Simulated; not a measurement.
**One crystal, many levels of theory: CdTe (F-43m)**

Wanted: a ladder of band gaps for CdTe (F-43m), cheapest first.

Method: density functionals, hybrids and G0W0, plane waves, PAW.

**The experiments to reproduce.**

- Gap 1.32 ± 0.02 eV: direct optical gap from Tauc analysis, 2.5 h deposition; UV-vis diffuse reflectance; film (electrodeposited 2.5 h on FTO, nearly stoichiometric) (“Electrodeposition of CdTe Thin Films for Solar Energy Water Splitting”, 2020, pmc:7177234).

- Gap 1.592 eV: near-band-edge L1 bound-exciton energy extrapolated to 0 K (Varshni), slightly below the true gap; temperature-dependent photoluminescence; 0 K; bulk crystal (vertical Bridgman single crystal) (“Photoluminescence characteristics of Cd1-xMnxTe single crystals grown by the vertical Bridgman method”, 2012, pmc:3275455).

- Gap 1.48 ± 0.02 eV: direct optical gap from Tauc analysis, 1.5 h deposition; UV-vis diffuse reflectance; film (electrodeposited 1.5 h on FTO, Te-rich) (“Electrodeposition of CdTe Thin Films for Solar Energy Water Splitting”, 2020, pmc:7177234).

In doubt: masses and optical values from hybrid runs of this build are listed as unsure (step 7), which bears on the screening that GW takes from such a start.

**1. The structure**

Symmetry: F-43m, No. 216, cubic system. Conventional cell: a = 6.480 Å, b = 6.480 Å, c = 6.480 Å, α = 90.00°, β = 90.00°, γ = 90.00°. Nearest to Cd lie 4 Te at 2.81 Å. Nearest to Te lie 4 Cd at 2.81 Å. Farther neighbours and most contacts between anions are not listed.

The cell and positions come from the Crystallography Open Database and are kept as given unless a step says otherwise. Spin-orbit coupling is left out unless a step names it.

**2. PBE on the 6×6×6 mesh**

The cheap functional maps the bands first; the places of the edges decide which points the dearer methods must see.

This step: DFT, PBE, plane waves, PAW; PAW set soft_1.

The input, input.yaml:

```yaml
crystal:
  lattice:
    - [0.0, 3.24, 3.24]
    - [3.24, 0.0, 3.24]
    - [3.24, 3.24, 0.0]
  atoms:
    - { symbol: Cd, position: [0.0, 0.0, 0.0] }
    - { symbol: Te, position: [0.25, 0.25, 0.25] }
kpoints:
  mp_grid: { grid: [6, 6, 6] }
  band_path:
    path:
      - [[0.0, 0.0, 0.0], [-0.5, -0.5, 0.0], [-0.375, -0.375, 0.25]]
      - [[-0.375, 0.0, 0.375], [0.0, 0.0, 0.0], [0.0, 0.0, 0.5], [-0.5, -0.25, 0.25], [-0.5, -0.5, 0.0]]
    npoints: 10
hamiltonian:
  xc: pbe
  pseudopotentials: { kind: paw, paw: { folder: soft_1 } }
scf:
  occupations: { method: fermi_dirac, width: 0.02 }
  n_extra_bands: 4
output:
  eigenvalues: true
  write_density: true
  write_potential: true
  elf: true
  volumetric_format: npy
```

The run is started by

```console
$ dft run input.yaml --threads 3 --pin off --max-ram 92160MiB --backend cuda --events-out ev --progress --plain --runs-dir out --devices 1 --max-vram 13GiB
```

Numbers of over 12 decimals in the logs are rounded to 6 here.

Output:

```text
scf.n_extra_bands = 4 over 18 filled bands (N_el = 36.0): the run solves 22 bands
GPUs: using 1 of 1 available (devices: 1).
Engine: dft, x86_64-unknown-linux-gnu
Pseudopotentials: kind: paw
Pseudopotential: Cd, paw, valence charge 20, recommended cutoff 420 eV (normal), soft_1/Cd.paw
Pseudopotential: Te, paw, valence charge 16, recommended cutoff 420 eV (normal), soft_1/Te.paw
Functional definition: PBE
  parameter kappa = 0.804
  parameter beta = 0.066725
  exchange = pbe_x(kappa = kappa, mu = beta*pi^2/3)
  correlation = pbe_c(beta = beta)
device memory: the entry about to start is reckoned to put 0.9 GiB on a device that reports 40.3 GiB free (of which the cap on the GPU budget leaves the run 13.0 GiB)
GPU FFT provider: cuFFT
GPU libraries: cuBLAS 13.8.2, cuFFT 12.4.0, cuSOLVER 12.3.4
Crystal: 2 atoms, lattice volume = 68.024 Å³
Basis set: ecut = 420 eV, 1363 PW (Γ)
Bands: 22, of which v1, the nominal top of the filled ones, is band 18 counted from 1 (17 counted from 0)
Symmetry: 24 space group operations
Space group: F-43m (ITA 216), of the structure as read, at distance tolerance 4.1e-5 Å
k-points: 16 of 216 (time reversal used)
Non-local potential: Cd, projectors of the file, l = 0: 3, l = 1: 2, l = 2: 2, l = 3: 1
Non-local potential: Te, projectors of the file, l = 0: 2, l = 1: 2, l = 2: 2, l = 3: 1
PAW form: soft (Blöchl's): semilocal exchange-correlation on the pseudo side does not see the compensation charge
PAW one-centre angular grid: Cd, 590 points (default); XC on 64 Gauss nodes
PAW one-centre angular grid: Te, 590 points (default); XC on 64 Gauss nodes
Initial density: superposition of atomic densities (chi_scale 0.1, normalization cell, long waves kept (reshape's long-wave potential 0.00 eV rms))
Initial wavefunctions: pseudopotential atomic-orbital guess
GPU buffer pool allocated for 32768 grid points (all kernels)
GPU transforms: local potential and band sums: pruned to the plane-wave sphere, on 30×32×32
Functional: x = pbe(κ = 0.804, μ = 0.219515), c = pbe(β = 0.066725)
SCF iter   1: F=—  HF=-15235.488854 eV  |F-HF|=—  |Δ(HF+E_count)|=         —  Δρ=2.12e-2  dr2=2.10e-1  ethr=3.10e-3  ⟨swp⟩=7.4  Hψ=1783  notcnv=0
preconditioner: auto → none  [insulator: Δε(μ)=0.675 eV  Ē_g=11.592 eV  σ=0.020 eV  W_gap=1.00  n_scr=14 (ndim 8)  ℏωp=19.1 eV  f_vac=0.156  D(μ)=0.00/eV (n_scr^D=0)  ε∞_Penn≈3.7]
SCF iter   2: F=—  HF=-15235.463223 eV  |F-HF|=—  |Δ(HF+E_count)|=   2.56e-2  Δρ=8.93e-3  dr2=4.54e-2  ethr=5.84e-4  ⟨swp⟩=4.0  Hψ=889  notcnv=0
SCF iter   3: F=—  HF=-15235.465304 eV  |F-HF|=—  |Δ(HF+E_count)|=   2.08e-3  Δρ=4.38e-3  dr2=8.07e-3  ethr=1.26e-4  ⟨swp⟩=3.0  Hψ=578  notcnv=0
SCF iter   4: F=—  HF=-15235.466284 eV  |F-HF|=—  |Δ(HF+E_count)|=   9.80e-4  Δρ=5.57e-4  dr2=7.90e-5  ethr=2.24e-5  ⟨swp⟩=2.0  Hψ=672  notcnv=0
SCF iter   5: F=—  HF=-15235.467134 eV  |F-HF|=—  |Δ(HF+E_count)|=   8.50e-4  Δρ=1.13e-4  dr2=5.78e-6  ethr=2.19e-7  ⟨swp⟩=2.9  Hψ=658  notcnv=0
SCF iter   6: F=—  HF=-15235.467136 eV  |F-HF|=—  |Δ(HF+E_count)|=   1.21e-6  Δρ=3.01e-5  dr2=4.85e-7  ethr=1.61e-8  ⟨swp⟩=2.0  Hψ=580  notcnv=0
SCF iter   7: F=-15235.467136 eV  HF=-15235.467136 eV  |F-HF|=1.59e-8  |Δ(HF+E_count)|=   4.53e-8  Δρ=3.66e-6  dr2=8.42e-9  ethr=2.78e-10  ⟨swp⟩=5.0  Hψ=1311  notcnv=0
SCF 1 converged in 7 iterations: F = -15235.467136 eV  dr2 = 8.42e-9
[...]
device memory: the entry about to start is reckoned to put 1.4 GiB on a device that reports 34.5 GiB free (of which the cap on the GPU budget leaves the run 13.0 GiB)
NSCF: frozen V_eff on 62 k-points, pencils in batches of 32, up to order 100
SCF converged after 7 iterations
Free energy (F): -15235.467136 eV
Harris-Foulkes:  -15235.467136 eV  (|F-HF|=1.59e-8)
Internal energy: -15235.467136 eV  (E = F + TS)
E sigma→0 (E₀):  -15235.467136 eV
Fermi energy:    7.857116 eV
--- Per-component energies (eV) ---
  E_band       = -789.880258
  E_kinetic    = 613.183141
  E_local      = -5808.770180  (includes V_loc(G=0)·N_el)
  E_nonlocal   = 186.526598
  E_hartree    = 2736.515601
  E_xc         = -278.895471
  E_vxc        = -297.905830  (∫ρ·V_xc dr)
  E_paw        = -8772.002933  (= ΣΔE_a)
  E_vpaw       = -955.943558  (= ΣTr[D̂ρ^β])
  E_aug_tail   = 0.000394  (compensation charges beyond the density's cutoff)
  E_ewald      = -3912.024287
  E_smearing   = -0.000000  (= −TS)
  E_closure    = 0.000000  (closes the sum)
  Σ components = -15235.467136   (vs F -15235.467136, Δ=0.00e0)
--- Band table (eV; the first three rows and the last of 16) ---
  k-point 0: bands = [... 14 lower, -0.5605, 7.4608, 7.4608, 7.4608, 8.2315, 12.0777, 12.0777, 12.0777]
  k-point 1: bands = [... 14 lower, -0.5616, 5.7263, 7.2331, 7.2331, 9.3199, 12.1928, 12.4162, 12.4162]
  k-point 2: bands = [... 14 lower, -0.4578, 3.8833, 6.8520, 6.8520, 9.3927, 12.7029, 12.7029, 13.7219]
  k-point 15: bands = [... 14 lower, -0.0069, 3.2455, 5.2505, 5.3428, 11.1786, 11.2574, 14.1561, 14.4546]
```

The job ended after 10 s (1 × NVIDIA H100 80GB HBM3 (shared by 6 runs) with 3 threads of AMD EPYC 7R13 (Zen 3), shared host; peak memory 0.94 GiB; 3.7 s of CPU time).

In the SCF lines HF is the Harris–Foulkes energy and dr2 the Hartree energy of the density residual, in eV; the loop may stop once dr2 is under the threshold and the program's other checks hold. Hψ counts applications of the Hamiltonian.

This step gave:

- filled bands: 18
- gap: 0.7707 eV
- valence top at: Γ
- conduction bottom at: Γ
- least direct gap: 0.7707 eV

The gap is direct, at Γ.

**3. PBE+SOC on the 6×6×6 mesh**

The many-body steps leave out spin-orbit coupling, so its effect is taken from a two-component run, with twice the bands.

This step: DFT, PBE with spin-orbit coupling, plane waves, PAW; PAW set soft_1.

The input, input.yaml:

```yaml
crystal:
  lattice:
    - [0.0, 3.24, 3.24]
    - [3.24, 0.0, 3.24]
    - [3.24, 3.24, 0.0]
  atoms:
    - { symbol: Cd, position: [0.0, 0.0, 0.0] }
    - { symbol: Te, position: [0.25, 0.25, 0.25] }
kpoints:
  mp_grid: { grid: [6, 6, 6] }
  band_path:
    path:
      - [0.0, 0.0, 0.0]
      - [-0.5, -0.5, 0.0]
      - [-0.375, -0.375, 0.25]
      - [-0.375, 0.0, 0.375]
      - [0.0, 0.0, 0.5]
      - [-0.5, -0.25, 0.25]
    npoints: 1
hamiltonian:
  xc: pbe
  pseudopotentials: { kind: paw_fr, paw: { folder: soft_1 } }
scf:
  occupations: { method: fermi_dirac, width: 0.02 }
  n_extra_bands: 8
magnetization:
  noncollinear: true
  spin_orbit: true
output:
  eigenvalues: true
```

Output:

```text
[...]
GPUs: using 1 of 1 available (devices: 1).
[...]
non-collinear run that drives no moment, with spin-orbit: no starting moment large enough to seed its density (crystal.atoms[].spin), no starting occupations that ask for one, no magnetisation constraint and no magnetic field, so the semilocal B_xc is pinned to zero
[...]
GPU FFT provider: cuFFT
GPU libraries: cuBLAS 13.8.2, cuFFT 12.4.0, cuSOLVER 12.3.4
Crystal: 2 atoms, lattice volume = 68.024 Å³
Basis set: ecut = 420 eV, 1363 PW (Γ)
Bands: 44, of which v1, the nominal top of the filled ones, is band 36 counted from 1 (35 counted from 0)
Symmetry: 24 space group operations + 24 with time reversal
[...]
k-points: 16 of 216 (time reversal used)
Projection manifold: j_resolved (fully-relativistic pseudo-atomic orbitals)
[...]
GPU buffer pool allocated for 32768 grid points (all kernels)
[...]
NSCF: frozen V_eff on 6 k-points
SCF converged after 7 iterations
Magnetization: |M| = 0.0000 μB,  M = (+0.0000, +0.0000, +0.0000) μB
Absolute magnetization: 0.0000 μB (∫|m|)
  site 0: m = (+0.0000, +0.0000, +0.0000) μB, |m| = 0.0000 μB  (R = 1.16 Å)
  site 1: m = (+0.0000, +0.0000, +0.0000) μB, |m| = 0.0000 μB  (R = 1.16 Å)
Free energy (F): -15240.866324 eV
[...]
Internal energy: -15240.866324 eV  (E = F + TS)
E sigma→0 (E₀):  -15240.866324 eV
Entropy (-TS):   -0.000000 eV (-0.000 meV/atom)
Fermi energy:    7.993657 eV
[...]
--- Band table (eV; the first three rows and the last of 16) ---
  k-point 0: bands = [... 32 lower, 7.7358, 7.7358, 7.7358, 7.7358, 8.2377, 8.2377, 11.8386, 11.8386, ... 4 higher]
  k-point 1: bands = [... 32 lower, 6.9786, 6.9786, 7.4898, 7.5072, 9.3308, 9.3308, 12.1648, 12.1648, ... 4 higher]
  k-point 2: bands = [... 32 lower, 6.5752, 6.5752, 7.0981, 7.1138, 9.3933, 9.3933, 12.6015, 12.6015, ... 4 higher]
  k-point 15: bands = [... 32 lower, 4.9630, 5.3113, 5.4217, 5.4450, 11.0146, 11.2583, 11.2734, 11.2990, ... 4 higher]
```

It took 5.7 s on 1 × NVIDIA H100 80GB HBM3 (shared by 6 runs) with 3 threads; peak memory 0.96 GiB.

This step gave:

* gap: 0.5019 eV
* valence top at: Γ
* conduction bottom at: Γ
* least direct gap: 0.5019 eV

The gap stands −0.27 eV against PBE.

**4. HSE06 on the 4×4×4 mesh**

The screened hybrid is the usual rung above semilocal functionals: a quarter of exact exchange, cut off beyond a few ångström.

This step: DFT, HSE06, plane waves, PAW; PAW set soft_1.

input.yaml, the sections that differ from step 3:

```yaml
kpoints:
  mp_grid: { grid: [4, 4, 4] }
  band_path:
    path:
      - [0.0, 0.0, 0.0]
      - [-0.5, -0.5, 0.0]
      - [-0.375, -0.375, 0.25]
      - [-0.375, 0.0, 0.375]
      - [0.0, 0.0, 0.5]
      - [-0.5, -0.25, 0.25]
    npoints: 1
hamiltonian:
  xc: hse06
  pseudopotentials: { kind: paw, paw: { folder: soft_1 } }
scf:
  occupations: { method: fixed }
  n_extra_bands: 4
# crystal, output: as in step 3
# magnetization: removed
```

Output:

```text
[...]
GPUs: using 1 of 1 available (devices: 1).
[...]
davidson cushion auto → on  (no smearing: the cushion is to keep the highest requested band from converging to the state above it; pin scf.eigensolver.cushion to override)
[...]
GPU FFT provider: cuFFT
GPU libraries: cuBLAS 13.8.2, cuFFT 12.4.0, cuSOLVER 12.3.4
Crystal: 2 atoms, lattice volume = 68.024 Å³
Basis set: ecut = 420 eV, 1363 PW (Γ)
[...]
E sigma→0 (E₀):  -15243.740439 eV
Fermi energy:    6.982782 eV
[...]
--- Band table (eV; the first three rows and the last of 8) ---
  k-point 0: bands = [... 14 lower, -2.3950, 6.9828, 6.9828, 6.9828, 8.6330, 12.4488, 12.4488, 12.4488]
  k-point 1: bands = [... 14 lower, -2.3957, 4.1353, 6.5277, 6.5277, 9.8290, 13.0304, 13.0304, 13.2376]
  k-point 2: bands = [... 14 lower, -1.9338, 2.2469, 6.1539, 6.1539, 9.6373, 13.0359, 13.0359, 14.9200]
  k-point 7: bands = [... 14 lower, -1.6608, 2.5420, 4.4799, 4.6508, 12.2382, 12.4068, 13.4974, 14.1176]
[key lines of the parts left out:]
Free energy (F): -15243.740439 eV
```

Wall time 8.7 s (1 × NVIDIA H100 80GB HBM3 (shared by 6 runs) with 3 threads); peak memory 1.1 GiB; 12 s of CPU time.

This step gave:

- gap: 1.650 eV
- valence top at: Γ
- conduction bottom at: Γ
- least direct gap: 1.650 eV

The gap stands +0.88 eV against PBE.

**5. HSE06+SOC on the 4×4×4 mesh**

This step: DFT, HSE06 with spin-orbit coupling, plane waves, PAW; PAW set soft_1.

input.yaml, the sections that differ from step 4:

```yaml
hamiltonian:
  xc: hse06
  pseudopotentials: { kind: paw_fr, paw: { folder: soft_1 } }
scf:
  occupations: { method: fermi_dirac, width: 0.02 }
  n_extra_bands: 8
magnetization:
  noncollinear: true
  spin_orbit: true
# crystal, kpoints, output: as in step 4
```

Output:

```text
[...]
GPUs: using 1 of 1 available (devices: 1).
[...]
GPU FFT provider: cuFFT
GPU libraries: cuBLAS 13.8.2, cuFFT 12.4.0, cuSOLVER 12.3.4
Crystal: 2 atoms, lattice volume = 68.024 Å³
Basis set: ecut = 420 eV, 1363 PW (Γ)
Bands: 44, of which v1, the nominal top of the filled ones, is band 36 counted from 1 (35 counted from 0)
Symmetry: 24 space group operations + 24 with time reversal
[...]
--- Band table (eV; the first three rows and the last of 8) ---
  k-point 0: bands = [... 32 lower, 7.2863, 7.2863, 7.2863, 7.2863, 8.6358, 8.6358, 12.2083, 12.2083, ... 4 higher]
  k-point 1: bands = [... 32 lower, 6.2360, 6.2360, 6.8052, 6.8241, 9.8286, 9.8286, 12.9120, 12.9120, ... 4 higher]
  k-point 2: bands = [... 32 lower, 5.8525, 5.8525, 6.4316, 6.4316, 9.6372, 9.6372, 12.9584, 12.9584, ... 4 higher]
  k-point 7: bands = [... 32 lower, 4.1461, 4.6583, 4.6940, 4.7180, 11.9755, 12.3972, 12.4107, 12.4780, ... 4 higher]
[key lines of the parts left out:]
Magnetization: |M| = 0.0000 μB,  M = (+0.0000, +0.0000, +0.0000) μB
Free energy (F): -15240.746752 eV
Fermi energy:    7.968032 eV
```

Run time: 23 s. Hardware: 1 × NVIDIA H100 80GB HBM3 (shared by 6 runs) with 3 threads; peak memory 1.5 GiB; 41 s of CPU time.

Numbers from this step:

* gap: 1.350 eV
* valence top at: Γ
* conduction bottom at: Γ
* least direct gap: 1.350 eV

The gap stands −0.30 eV against HSE06.

**6. G0W0@PBE, 6×6×6 mesh, 1831 empty bands, screening to 520 eV, hard PAW files**

G0W0 replaces the xc potential by the self-energy, built once from these orbitals. Only a window of levels is corrected, while the sums run over the empty bands that the input names. This step takes hard PAW files.

This step: G0W0 on PBE, plane waves, PAW.

The input, input.yaml:

```yaml
crystal:
  lattice:
    - [0.0, 3.24, 3.24]
    - [3.24, 0.0, 3.24]
    - [3.24, 3.24, 0.0]
  atoms:
    - { symbol: Cd, position: [0.0, 0.0, 0.0] }
    - { symbol: Te, position: [0.25, 0.25, 0.25] }
kpoints:
  mp_grid: { grid: [6, 6, 6] }
hamiltonian:
  xc: pbe
  pseudopotentials: { kind: paw, source: dft }
scf:
  occupations: { method: fixed }
gw:
  n_empty_bands: 1831
  ecut_chi: 520
  qp_bands: [v2, c2]
  qp_kpoints: band_edges
  screening: { model: contour_deformation }
```

Output:

```text
GPUs: using 1 of 1 available (devices: 1).
[...]
GPU FFT provider: cuFFT
GPU libraries: cuBLAS 13.8.2, cuFFT 12.4.0, cuSOLVER 12.3.4
Crystal: 2 atoms, lattice volume = 68.024 Å³
Basis set: ecut = 640 eV, 2445 PW (Γ)
Bands: 22, of which v1, the nominal top of the filled ones, is band 18 counted from 1 (17 counted from 0)
Symmetry: 24 space group operations
[...]
k-points: 16 of 216 (time reversal used)
[...]
1    20     12.5064    -7.0404    -4.2457   -11.1878  0.7490    12.4085    12.4080  root
[...]
12    17      5.9120   -15.6217     1.6903   -13.0006  0.7225     5.0060     4.9813  root
    12    18      5.9120   -15.6217     1.6903   -13.0006  0.7225     5.0060     4.9813  root
    12    19     10.3885    -5.9862    -3.6038    -9.3904  0.7737    10.1904    10.1889  root
    12    20     10.4542    -8.1643    -3.8619   -11.9413  0.7618    10.3697    10.3694  root
[key lines of the parts left out:]
SCF converged after 7 iterations
Free energy (F): -15239.177781 eV
Fermi energy:    7.774199 eV
```

It took 8.5 min on 1 × NVIDIA H100 80GB HBM3 (shared by 6 runs) with 3 threads; peak memory 14 GiB; 18 min of CPU time.

Numbers from this step:

```
bands summed                                 : 1849
RPA ε∞ on this mesh (eigenvalues)            : 12.89, 12.89, 12.89
plane waves in the screening matrix          : 1837
G0W0 gap on the mesh                         : 1.539 eV
k of the valence top                         : 0, 0, 0
k of the conduction bottom                   : 0, 0, 0
starting gap on the mesh                     : 0.7708 eV
least direct G0W0 gap on the computed points : 1.539 eV
```

The gap on the mesh goes from 0.77 eV to 1.54 eV, a correction of +0.77 eV. Between the two edge states, bare exchange in place of the xc potential would open the gap by 5.52 eV, and correlation takes back 4.76 eV.

**7. G0W0@HSE06, 6×6×6 mesh, 610 empty bands, screening to 250 eV, hard PAW files**

The same correction from a different start measures what one shot leaves open. Bands and cutoff are not those of the step before, so part of the change comes from them.

This step: G0W0 on HSE06, plane waves, PAW.

Edit input.yaml of step 6 so:

```diff
@@ -11,3 +11,3 @@
 hamiltonian:
-  xc: pbe
+  xc: hse06
   pseudopotentials: { kind: paw, source: dft }
@@ -16,4 +16,4 @@
 gw:
-  n_empty_bands: 1831
-  ecut_chi: 520
+  n_empty_bands: 610
+  ecut_chi: 250
   qp_bands: [v2, c2]
```

Output:

```text
GPUs: using 1 of 1 available (devices: 1).
[...]
GPU FFT provider: cuFFT
GPU libraries: cuBLAS 13.8.2, cuFFT 12.4.0, cuSOLVER 12.3.4
Crystal: 2 atoms, lattice volume = 68.024 Å³
Basis set: ecut = 640 eV, 2445 PW (Γ)
Bands: 22, of which v1, the nominal top of the filled ones, is band 18 counted from 1 (17 counted from 0)
Symmetry: 24 space group operations
[...]
k-points: 16 of 216 (time reversal used)
[...]
1    19      9.9742    -9.0910    -3.7541   -12.6833  0.8063     9.8128     9.8124  root
     1    20     12.8560    -6.7933    -4.0115   -10.6351  0.7925    12.6869    12.6864  root
[...]
12    17      5.2863   -15.6026     1.5105   -13.5750  0.7699     4.7633     4.7692  root
    12    18      5.2863   -15.6026     1.5105   -13.5750  0.7699     4.7633     4.7692  root
    12    19     10.5661    -5.7002    -3.4413    -8.9469  0.8148    10.3720    10.3715  root
    12    20     10.7413    -7.6922    -3.6827   -11.2567  0.8053    10.6232    10.6230  root
[key lines of the parts left out:]
Free energy (F): -15247.406373 eV
Fermi energy:    7.288536 eV
```

Run time: 2.1 min. Hardware: 1 × NVIDIA H100 80GB HBM3 (shared by 6 runs) with 3 threads; peak memory 3.4 GiB.

Numbers from this step:

```yaml
bands_summed: 628
rpa_eps_infinity_on_this_mesh_eigenvalues: 6.649, 6.649, 6.649
plane_waves_in_the_screening_matrix: 609
g0w0_gap_on_the_mesh: 1.952 eV
k_of_the_valence_top: 0, 0, 0
k_of_the_conduction_bottom: 0, 0, 0
starting_gap_on_the_mesh: 1.632 eV
least_direct_g0w0_gap_on_the_computed_points: 1.952 eV
```

Against the run with 6×6×6 mesh, 1831 empty bands, screening to 520 eV, hard PAW files on PBE, the gap moves by +0.41 eV, while the start moved by +0.86 eV.

(Continued in part 2 of 2.)

[Paths, hosts, dates, memory and timing lines, banners, echoed tables and standing remarks are left out of the program output.]

[Logs are printed without paths, hosts, clocks, repeated set-up lines and the standing remarks that a program may print on its own settings, such as how far it seeks lower states.]

[Runs of the session that timed out or met a known fault of the program may be left out.]

[Cells called generated may have been cut or substituted from an entry of the Crystallography Open Database or the Materials Project.]

[Hosts, paths, dates, database ids (printed as entryN), source tags and the programs' standing remarks are cut or masked in the printed files.]
